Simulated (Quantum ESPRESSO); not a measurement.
## Tuning a hybrid functional on GaN

Aim: the gap of GaN for a series of mixing parameters, and the slope.

Main program and level: Quantum ESPRESSO 7.5; DFT PBE, scalar-relativistic, plane waves, PseudoDojo norm-conserving pseudopotentials, table sr-pbe-0.4.1-standard, in the first sound run; inputs show where later runs differ.

The database entry behind the starting cell differs from later determinations by our own check (about 0.3 % short, ideal inner coordinate), so it need not match the best structure at ambient conditions.

## Step 1: Set-up

The structure is hexagonal, space group P6_3mc (No. 186). The conventional cell has a = 3.180 Å, b = 3.180 Å, c = 5.166 Å, α = 90.00°, β = 90.00°, γ = 120.00°. Nearest to Ga lie 4 N at 1.94 to 1.95 Å. Nearest to N lie 4 Ga at 1.94 to 1.95 Å. Farther neighbours and most contacts between anions are not listed.

## Step 2: Ground state

The semilocal ground state, on a finer mesh, as the point of departure.

scf.in reads:

```
 &control
    calculation='scf',
    prefix='x',
    outdir='./tmp',
    pseudo_dir='./pseudo',
    tprnfor=.true.,
    tstress=.true.,
 /
 &system
    ibrav=0,
    nat=4,
    ntyp=2,
    ecutwfc=84.0,
    occupations='fixed',
    nbnd=20,
 /
 &electrons
    conv_thr=1.0d-12,
    mixing_beta=0.7,
    electron_maxstep=100,
 /
ATOMIC_SPECIES
 Ga     69.7230  Ga.upf
 N      14.0070  N.upf
CELL_PARAMETERS angstrom
     3.180000000    0.000000000    0.000000000
    -1.590000000    2.753961000    0.000000000
     0.000000000    0.000000000    5.166000000
ATOMIC_POSITIONS crystal
 Ga     0.333333000   0.666667000   0.000000000
 Ga     0.666667000   0.333333000   0.500000000
 N      0.333333000   0.666667000   0.375000000
 N      0.666667000   0.333333000   0.875000000
K_POINTS automatic
 12 12 6 0 0 0
```

Started as:

```
> OMP_NUM_THREADS=1 mpirun -n 4 pw.x -nk 4 -in scf.in > scf.out
```

Output:

```text
Program PWSCF v.7.5

     This program is part of the open-source Quantum ESPRESSO suite
     for quantum simulation of materials; please cite
         "P. Giannozzi et al., J. Phys.:Condens. Matter 21 395502 (2009);
         "P. Giannozzi et al., J. Phys.:Condens. Matter 29 465901 (2017);
         "P. Giannozzi et al., J. Chem. Phys. 152 154105 (2020);
     in publications or presentations arising from this work. More details at

     Message from routine setup:
     using ibrav=0 with symmetry is DISCOURAGED, use correct ibrav instead

     G-vector sticks info
     --------------------
     sticks:   dense  smooth     PW     G-vecs:    dense   smooth      PW
     Sum         847     847    253                31863    31863    5107

     Using Slab Decomposition

     bravais-lattice index     =            0
     lattice parameter (alat)  =       6.0093  a.u.
     unit-cell volume          =     305.3064 (a.u.)^3
     number of atoms/cell      =            4
     number of atomic types    =            2
     number of electrons       =        36.00
     number of Kohn-Sham states=           20
     kinetic-energy cutoff     =      84.0000  Ry
     charge density cutoff     =     336.0000  Ry
     scf convergence threshold =      1.0E-12
     mixing beta               =       0.7000
     number of iterations used =            8  plain     mixing
     Exchange-correlation= PBE
                           (   1   4   3   4   0   0   0)

     celldm(1)=   6.009329  celldm(2)=   0.000000  celldm(3)=   0.000000
     celldm(4)=   0.000000  celldm(5)=   0.000000  celldm(6)=   0.000000

     crystal axes: (cart. coord. in units of alat)
               a(1) = (   1.000000   0.000000   0.000000 )
               a(2) = (  -0.500000   0.866025   0.000000 )
               a(3) = (   0.000000   0.000000   1.624528 )

     reciprocal axes: (cart. coord. in units 2 pi/alat)
               b(1) = (  1.000000  0.577350 -0.000000 )
               b(2) = (  0.000000  1.154700  0.000000 )
               b(3) = (  0.000000 -0.000000  0.615563 )

     PseudoPot. # 1 for Ga read from file:
     ./pseudo/Ga.upf
     Pseudo is Norm-conserving + core correction, Zval = 13.0
     Using radial grid of 1902 points,  6 beta functions with:
                l(1) =   0
                l(2) =   0
                l(3) =   1
                l(4) =   1
                l(5) =   2
                l(6) =   2

     PseudoPot. # 2 for N  read from file:
     ./pseudo/N.upf
     Pseudo is Norm-conserving + core correction, Zval =  5.0
     Using radial grid of 1058 points,  4 beta functions with:
                l(1) =   0
                l(2) =   0
                l(3) =   1
                l(4) =   1

     atomic species   valence    mass     pseudopotential
     Ga               13.00    69.72300     Ga( 1.00)
     N                 5.00    14.00700     N ( 1.00)

     12 Sym. Ops. (no inversion) found ( 6 have fractional translation)

   Cartesian axes

     site n.     atom                  positions (alat units)
         1        Ga     tau(   1) = (  -0.0000005   0.5773506   0.0000000  )
         2        Ga     tau(   2) = (   0.5000005   0.2886749   0.8122642  )
         3        N      tau(   3) = (  -0.0000005   0.5773506   0.6091981  )
         4        N      tau(   4) = (   0.5000005   0.2886749   1.4214623  )

     number of k points=    76
                       cart. coord. in units 2pi/alat
        k(    1) = (   0.0000000   0.0000000   0.0000000), wk =   0.0023148
        k(    2) = (   0.0000000   0.0000000   0.1025939), wk =   0.0046296
        k(    3) = (   0.0000000   0.0000000   0.2051878), wk =   0.0046296
        k(    4) = (   0.0000000   0.0000000  -0.3077816), wk =   0.0023148
        k(    5) = (   0.0000000   0.0962250   0.0000000), wk =   0.0138889
        k(    6) = (   0.0000000   0.0962250   0.1025939), wk =   0.0277778
        k(    7) = (   0.0000000   0.0962250   0.2051878), wk =   0.0277778
        k(    8) = (   0.0000000   0.0962250  -0.3077816), wk =   0.0138889
        k(    9) = (   0.0000000   0.1924501   0.0000000), wk =   0.0138889
        k(   10) = (   0.0000000   0.1924501   0.1025939), wk =   0.0277778
        k(   11) = (   0.0000000   0.1924501   0.2051878), wk =   0.0277778
        k(   12) = (   0.0000000   0.1924501  -0.3077816), wk =   0.0138889
        k(   13) = (   0.0000000   0.2886751   0.0000000), wk =   0.0138889
        k(   14) = (   0.0000000   0.2886751   0.1025939), wk =   0.0277778
        k(   15) = (   0.0000000   0.2886751   0.2051878), wk =   0.0277778
        k(   16) = (   0.0000000   0.2886751  -0.3077816), wk =   0.0138889
[...]
k(   69) = (   0.2500000   0.5292377   0.0000000), wk =   0.0277778
        k(   70) = (   0.2500000   0.5292377   0.1025939), wk =   0.0555556
        k(   71) = (   0.2500000   0.5292377   0.2051878), wk =   0.0555556
        k(   72) = (   0.2500000   0.5292377  -0.3077816), wk =   0.0277778
        k(   73) = (   0.3333333   0.5773502   0.0000000), wk =   0.0046296
        k(   74) = (   0.3333333   0.5773502   0.1025939), wk =   0.0092593
        k(   75) = (   0.3333333   0.5773502   0.2051878), wk =   0.0092593
        k(   76) = (   0.3333333   0.5773502  -0.3077816), wk =   0.0046296

     Dense  grid:    31863 G-vectors     FFT dimensions: (  36,  36,  60)

     Initial potential from superposition of free atoms

     starting charge      35.9946, renormalised to      36.0000
     Starting wfcs are   26 randomized atomic wfcs

     per-process dynamical memory:    47.1 Mb

     Self-consistent Calculation

     iteration #  1     ecut=    84.00 Ry     beta= 0.70
     Davidson diagonalization with overlap
     ethr =  1.00E-02,  avg # of iterations =  2.6

     total energy              =    -347.04110253 Ry
     estimated scf accuracy    <       1.04323951 Ry

     iteration #  2     ecut=    84.00 Ry     beta= 0.70
     Davidson diagonalization with overlap
     ethr =  2.90E-03,  avg # of iterations =  3.1

     total energy              =    -347.36899538 Ry
     estimated scf accuracy    <       0.89914082 Ry

     iteration #  3     ecut=    84.00 Ry     beta= 0.70
     Davidson diagonalization with overlap
     ethr =  2.50E-03,  avg # of iterations =  2.0

     negative rho (up, down):  1.826E-06 0.000E+00

     total energy              =    -347.50337442 Ry
     estimated scf accuracy    <       0.01528175 Ry

     iteration #  4     ecut=    84.00 Ry     beta= 0.70
     Davidson diagonalization with overlap
     ethr =  4.24E-05,  avg # of iterations =  5.4

     total energy              =    -347.51718188 Ry
[...]
ethr =  1.00E-13,  avg # of iterations =  1.5

     End of self-consistent calculation

          k = 0.0000 0.0000 0.0000 (  3995 PWs)   bands (ev):

    -5.2385  -4.3389  -2.7823  -2.7619  -2.7619  -2.6998  -2.6998  -2.5157
    -2.5157  -2.4143  -2.4143  -1.1087   3.6743   9.7444   9.7445  10.7426
    10.8027  10.8027  12.8096  15.1419

          k = 0.0000 0.0000 0.1026 (  3971 PWs)   bands (ev):

    -5.1567  -4.3673  -2.7606  -2.7606  -2.7591  -2.7065  -2.7065  -2.5063
    -2.5063  -2.4187  -2.4187  -1.3998   4.1889   9.8120   9.8120   9.9464
    10.7285  10.7285  13.4760  15.1965

          k = 0.0000 0.0000 0.2052 (  3988 PWs)   bands (ev):

    -4.9400  -4.4706  -2.7545  -2.7545  -2.7230  -2.7230  -2.6629  -2.4828
    -2.4828  -2.4326  -2.4326  -1.9626   5.4165   8.5090   9.9989   9.9990
    10.5281  10.5282  14.4679  15.2829

          k = 0.0000 0.0000-0.3078 (  3988 PWs)   bands (ev):

    -4.6751  -4.6751  -2.7413  -2.7413  -2.7413  -2.7413  -2.4554  -2.4554
    -2.4554  -2.4554  -2.4184  -2.4184   6.9377   6.9377  10.2601  10.2602
    10.2602  10.2602  15.1278  15.1278

          k = 0.0000 0.0962 0.0000 (  3975 PWs)   bands (ev):

    -5.1704  -4.3225  -2.7739  -2.7520  -2.7406  -2.6922  -2.6861  -2.5214
    -2.5165  -2.4261  -2.4127  -1.0589   3.7740   9.2307   9.5981  10.1846
    10.6740  10.7421  13.3773  15.5769

          k = 0.0000 0.0962 0.1026 (  3962 PWs)   bands (ev):

    -5.0914  -4.3481  -2.7632  -2.7502  -2.7280  -2.6984  -2.6929  -2.5093
    -2.5071  -2.4321  -2.4175  -1.3441   4.2737   9.3043   9.6385   9.6700
    10.5346  10.6603  13.8647  15.6249

          k = 0.0000 0.0962 0.2052 (  3964 PWs)   bands (ev):

    -4.8832  -4.4425  -2.7492  -2.7432  -2.7163  -2.7098  -2.6449  -2.4836
    -2.4741  -2.4510  -2.4322  -1.8988   5.4641   8.3839   9.5520   9.8696
    10.2436  10.4409  14.7584  15.6830

          k = 0.0000 0.0962-0.3078 (  3978 PWs)   bands (ev):

    -4.6324  -4.6324  -2.7345  -2.7344  -2.7289  -2.7289  -2.5033  -2.5032
    -2.4558  -2.4558  -2.3340  -2.3340   6.9226   6.9226   9.8843   9.8843
    10.1503  10.1503  15.4589  15.4589

          k = 0.0000 0.1925 0.0000 (  3967 PWs)   bands (ev):

[...]
10.4523  10.5650  14.3190  16.4155

          k = 0.0000 0.1925 0.1026 (  3963 PWs)   bands (ev):

[...]
10.2957  10.4663  14.5870  16.4594

          k = 0.0000 0.1925 0.2052 (  3972 PWs)   bands (ev):

[...]
9.8022  10.2046  15.2606  16.4545

          k = 0.0000 0.1925-0.3078 (  3958 PWs)   bands (ev):

[...]
9.8644   9.8645  16.0244  16.0244

          k = 0.0000 0.2887 0.0000 (  3955 PWs)   bands (ev):

[...]
10.0593  10.3140  15.1705  16.8102

          k = 0.0000 0.2887 0.1026 (  3970 PWs)   bands (ev):

[...]
10.0122  10.1975  15.1807  16.8850

          k = 0.0000 0.2887 0.2052 (  3963 PWs)   bands (ev):

[...]
9.5890   9.8924  15.4518  16.7699

          k = 0.0000 0.2887-0.3078 (  3962 PWs)   bands (ev):

[...]
9.5021   9.5021  16.1035  16.1035

          k = 0.0000 0.3849 0.0000 (  3957 PWs)   bands (ev):

[...]
k = 0.0000 0.3849 0.1026 (  3973 PWs)   bands (ev):

[...]
k = 0.0000 0.3849 0.2052 (  3977 PWs)   bands (ev):

[...]
k = 0.0000 0.3849-0.3078 (  3982 PWs)   bands (ev):

[...]
k = 0.0000 0.4811 0.0000 (  3976 PWs)   bands (ev):

[...]
k = 0.0000 0.4811-0.3078 (  3980 PWs)   bands (ev):

[...]
k = 0.0000-0.5774 0.0000 (  3992 PWs)   bands (ev):

[...]
k = 0.0000-0.5774 0.1026 (  3984 PWs)   bands (ev):

[...]
k = 0.0000-0.5774 0.2052 (  3968 PWs)   bands (ev):

[...]
k = 0.0000-0.5774-0.3078 (  3968 PWs)   bands (ev):

[...]
k = 0.0833 0.1443-0.3078 (  3976 PWs)   bands (ev):

[...]
k = 0.0833 0.2406-0.3078 (  3958 PWs)   bands (ev):

[...]
k = 0.0833 0.3368-0.3078 (  3972 PWs)   bands (ev):

[...]
k = 0.0833 0.4330-0.3078 (  3966 PWs)   bands (ev):

[...]
k = 0.0833 0.5292-0.3078 (  3968 PWs)   bands (ev):

[...]
k = 0.1667 0.2887-0.3078 (  3966 PWs)   bands (ev):

[...]
k = 0.1667 0.3849-0.3078 (  3970 PWs)   bands (ev):

[...]
k = 0.1667 0.4811-0.3078 (  3968 PWs)   bands (ev):

[...]
k = 0.1667 0.5774-0.3078 (  3970 PWs)   bands (ev):

[...]
k = 0.2500 0.4330 0.1026 (  3960 PWs)   bands (ev):

[...]
k = 0.2500 0.4330 0.2052 (  3978 PWs)   bands (ev):

[...]
k = 0.2500 0.4330-0.3078 (  3972 PWs)   bands (ev):

[...]
k = 0.2500 0.5292 0.0000 (  3957 PWs)   bands (ev):

[...]
8.2753   8.3945  16.1616  18.1349

          k = 0.2500 0.5292 0.1026 (  3968 PWs)   bands (ev):

[...]
8.1385   8.6688  16.4019  17.9038

          k = 0.2500 0.5292 0.2052 (  3968 PWs)   bands (ev):

[...]
8.6100   9.2175  16.7002  17.4781

          k = 0.2500 0.5292-0.3078 (  3984 PWs)   bands (ev):

[...]
9.2536   9.2536  16.9011  16.9012

          k = 0.3333 0.5774 0.0000 (  3987 PWs)   bands (ev):

    -4.2262  -4.2262  -2.7694  -2.5595  -2.5595  -2.5403  -2.5286  -2.5286
    -2.4811  -2.4342  -0.6853  -0.6853   5.4608   5.4609   5.4778   7.7699
     7.7700   8.0943  15.9640  18.6979

          k = 0.3333 0.5774 0.1026 (  3966 PWs)   bands (ev):

    -4.2148  -4.2148  -2.7509  -2.5933  -2.5933  -2.5426  -2.5013  -2.5013
    -2.4833  -2.4529  -0.6822  -0.6822   5.1830   5.1830   5.6138   7.8502
     8.1997   8.1998  16.3243  18.4238

          k = 0.3333 0.5774 0.2052 (  3969 PWs)   bands (ev):

    -4.1916  -4.1916  -2.6994  -2.6314  -2.6314  -2.5645  -2.4887  -2.4862
    -2.4764  -2.4764  -0.6758  -0.6758   4.7775   4.7775   6.0029   7.2636
     8.9455   8.9455  17.1978  17.7234

          k = 0.3333 0.5774-0.3078 (  3942 PWs)   bands (ev):

    -4.1797  -4.1797  -2.6470  -2.6470  -2.6280  -2.6279  -2.4937  -2.4937
    -2.4677  -2.4677  -0.6726  -0.6726   4.6143   4.6143   6.5878   6.5878
     9.3023   9.3024  17.3306  17.3307

     highest occupied, lowest unoccupied level (ev):    10.8027   12.8096

!    total energy              =    -347.51959146 Ry
     estimated scf accuracy    <          1.8E-13 Ry

     The total energy is the sum of the following terms:
     one-electron contribution =    -104.36864561 Ry
     hartree contribution      =      87.16603691 Ry
     xc contribution           =     -96.31004061 Ry
     ewald contribution        =    -234.00694216 Ry

     convergence has been achieved in  18 iterations

     Forces acting on atoms (cartesian axes, Ry/au):

     atom    1 type  1   force =     0.00000000   -0.00000000   -0.00534333
     atom    2 type  1   force =     0.00000000    0.00000000   -0.00534333
     atom    3 type  2   force =     0.00000000    0.00000000    0.00534333
     atom    4 type  2   force =    -0.00000000   -0.00000000    0.00534333

     Total force =     0.010687     Total SCF correction =     0.000000

     Computing stress (Cartesian axis) and pressure

          total   stress  (Ry/bohr**3)                   (kbar)     P=       74.69
   0.00045935  -0.00000000  -0.00000000           67.57       -0.00       -0.00
  -0.00000000   0.00045935  -0.00000000           -0.00       67.57       -0.00
  -0.00000000  -0.00000000   0.00060455           -0.00       -0.00       88.93

     Writing all to output data dir ./tmp/x.save/ :
     XML data file, charge density, pseudopotentials, collected wavefunctions

   JOB DONE.
```

It took 21 s on 4 MPI ranks of Intel Xeon 6975P-C (Granite Rapids), shared host; peak memory 0.09 GiB; 81 s of CPU time.

This step gave:

* free energy: -4728.2449 eV
* energy per atom: -1182.0612 eV
* volume per atom: 11.31 Å³
* pressure: 7.469 GPa
* gap on the ground-state mesh: 2.007 eV

Force by atom:

```tsv
atom	x (eV/Å)	y (eV/Å)	z (eV/Å)	size
Ga1	0.000	0.000	-0.137	0.137
Ga2	0.000	0.000	-0.137	0.137
N3	0.000	0.000	0.137	0.137
N4	0.000	0.000	0.137	0.137
```

At this level the gap is 2.01 eV on the k-mesh of the self-consistent run, which can miss the band edges.

(Part 1 of 3 ends here.)

[Launcher and loader lines and one remark on files are left out of these logs.]

[Logs are printed without paths, hosts, clocks, repeated set-up lines and the standing remarks that a program may print on its own settings, such as how far it seeks lower states.]

[Hosts, paths, dates, database ids (printed as entryN), source tags and the programs' standing remarks are cut or masked in the printed files.]
